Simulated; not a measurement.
Records of electronic-structure calculations.

**Bands by layer and vacuum level of monolayer CrBrO**

The cell holds 6 atoms: 2 Br, 2 Cr and 2 O. Cell: a = 3.298 Å, b = 3.869 Å, c = 20.350 Å, α = 90.0°, β = 90.0°, γ = 90.0°. It derives from CrBrO. How the cell was made: sheets cut from a layered crystal; 1 sheet.; then relaxed. Regions: L1, 1 atom (1 Br); L2, 1 atom (1 Cr); L3, 1 atom (1 O); in, 2 atoms (1 O and 1 Cr); rest, 1 atom (1 Br). Vacuum lies along c.

| Quantity | Value |
| --- | --- |
| method | DFT, r2SCAN+U, plane-wave PAW, default files, scalar-relativistic |
| program | unnamed code |
| settings of one run | cutoff 500 eV, 8×8×1 k-mesh, Fermi-Dirac occupations, smearing width 0.02 eV, collinear spin, photon energies (21.2, 60, 1486.7, 2150, 5950) eV, gaussian fwhm 0.1 eV, lorentzian fwhm at zero 0.05 eV, lorentzian slope 0.05 eV per eV, sample temperature 20 K, light linear, analyser angle 10 deg from the beam (unpolarised) or the polarisation (linear), emission gaussian fwhm 0.2 eV, emission angle 75 deg from the normal, DOS method Gaussian, spectral half width 0.1 eV, supercell matrix ([1, 0, 0], [0, 1, 0], [0, 0, 1]), primitive lattice ([3.2984, 0.0, 0.0], [0.0, 3.86851, 0.0], [0.0, 0.0, 20.3504]) Å, paw, starting moments 0 3 0 0 3 0 μB |
| cost | 3 runs, 2.5 min in all on 4 threads of Intel Xeon Platinum 8488C (Sapphire Rapids), shared host (the runs of this entry) |
| notes | The run is spin-polarised, with a total moment of 6.00 μB a cell (absolute 6.40). The program’s warnings: moment headroom below auto, stability check not made and xc potential rough in thin density. The metal moments are parallel here, while many such compounds order antiferromagnetically, which changes gaps and band edges. The affinity uses the Kohn–Sham gap, which is too small, so the true affinity is lower and the true ionisation potential usually higher. |
| ionisation potential | 6.57 eV |
| electron affinity (Kohn–Sham) | 4.72 eV |

The valence top of monolayer CrBrO lies 6.57 eV below the vacuum and the lowest empty level 4.72 eV. The scalar-relativistic gap is 0.18 eV wider than in the crystal as given, the usual direction, since the bands that disperse along the stacking narrow in few sheets; relaxation of the sheet may add to it.

[Hosts, paths, dates, database ids (printed as entryN), source tags and the programs' standing remarks are cut or masked in the printed files.]

[Maps of the electrostatic potential energy from the program leave out the sawtooth potential of an applied field or a dipole correction, so their vacuum need not be flat; work functions include it.]
